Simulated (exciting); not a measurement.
Consider PbBrF, space group P4/nmm.

```cif
data_structure
_symmetry_space_group_name_H-M 'P 1'
_symmetry_Int_Tables_number 1
_cell_length_a 4.1800
_cell_length_b 4.1800
_cell_length_c 7.5900
_cell_angle_alpha 90.000
_cell_angle_beta 90.000
_cell_angle_gamma 90.000
_cell_volume 132.62
loop_
_atom_site_label
_atom_site_type_symbol
_atom_site_fract_x
_atom_site_fract_y
_atom_site_fract_z
_atom_site_occupancy
Pb1 Pb 0.50000 0.00000 0.80500 1
Pb2 Pb 0.00000 0.50000 0.19500 1
Br3 Br 0.50000 0.00000 0.35000 1
Br4 Br 0.00000 0.50000 0.65000 1
F5 F 0.00000 0.00000 0.00000 1
F6 F 0.50000 0.50000 0.00000 1
```

Absorber: atom 5, with 4 Pb at 2.56 Å (tetrahedral, site symmetry -4m2). Method: exciting, all-electron LAPW+lo, LDA, exchange and screened direct term (singlet BSE), 3×3×2 shifted k points, 44 conduction bands, |G+q| up to 3 bohr⁻¹, full RPA screening with nempty = 79, Lorentzian half width 0.45 eV.

The database entry behind the starting cell is an old determination (1932), so it need not match the best structure at ambient conditions.

Q: Predict the F K near-edge structure at this level.

Bound core exciton? Undecided on this mesh: the first bright state (over 5 % of the brightest) lies at 0.18 eV from the Kohn–Sham onset and at -0.42 eV from the lowest bare transition of its own mesh; weaker or dark states reach down to -0.19 eV. Maxima (height): 0.4 eV (1.00), 6.4 eV (0.25), 9.3 eV (0.17), 11.1 eV (0.15) and 13.9 eV (0.17).

Energy from the Kohn–Sham onset, core level to the lowest empty state found on the meshes used; Im ε in relative units:

```csv
E (eV),Im ε
-3.5,0.02
-3.0,0.02
-2.5,0.03
-2.0,0.05
-1.5,0.07
-1.0,0.11
-0.5,0.23
0.0,0.58
0.5,1.00
1.0,0.72
1.5,0.57
2.0,0.38
2.5,0.27
3.0,0.18
3.5,0.10
4.0,0.07
4.5,0.06
5.0,0.07
5.5,0.12
6.0,0.21
6.5,0.25
7.0,0.22
7.5,0.15
8.0,0.12
8.5,0.13
9.0,0.16
9.5,0.17
10.0,0.15
10.5,0.13
11.0,0.15
11.5,0.15
12.0,0.14
12.5,0.13
13.0,0.13
13.5,0.15
14.0,0.17
14.5,0.15
15.0,0.14
15.5,0.12
16.0,0.11
16.5,0.09
17.0,0.08
17.5,0.07
18.0,0.08
18.5,0.08
19.0,0.10
```

Binding energies aren't converged on 18 k points, and fine structure above the first lines is partly noise of the mesh. Exchange and the short-range direct term aren't converged in the kernel cutoff. The zero comes from the unshifted 4×4×2 ground-state mesh; it is exact only where the band minimum lies on that mesh. The Kohn–Sham onset, 652 eV, is no photon energy: the scale needs a rigid shift. Bands and screening come from semilocal DFT, whose small gap overscreens. Vibrations and energy-dependent lifetimes are left out. The structure is a published determination, not relaxed.

Run times and hardware (exciting, LDA, LAPW, PbBrF, 6 atoms), all on 4 MPI ranks of Intel Xeon at 2.50GHz (Skylake/Cascade Lake), shared host:

| run | k-mesh | empty bands | wall time |
| --- | --- | --- | --- |
| SCF | 4×4×2 | – | 1.8 min |
| core-level BSE | 3×3×2 | 44 | 20 min |

Each time is that of one step. Some steps read the files of earlier runs, which need not all be listed here.

[Banner, clock and machine lines of the logs are left out without a mark of their own.]

[Logs are printed without paths, hosts, clocks, repeated set-up lines and the standing remarks that a program may print on its own settings, such as how far it seeks lower states.]

[Hosts, paths, dates, database ids (printed as entryN), source tags and the programs' standing remarks are cut or masked in the printed files.]
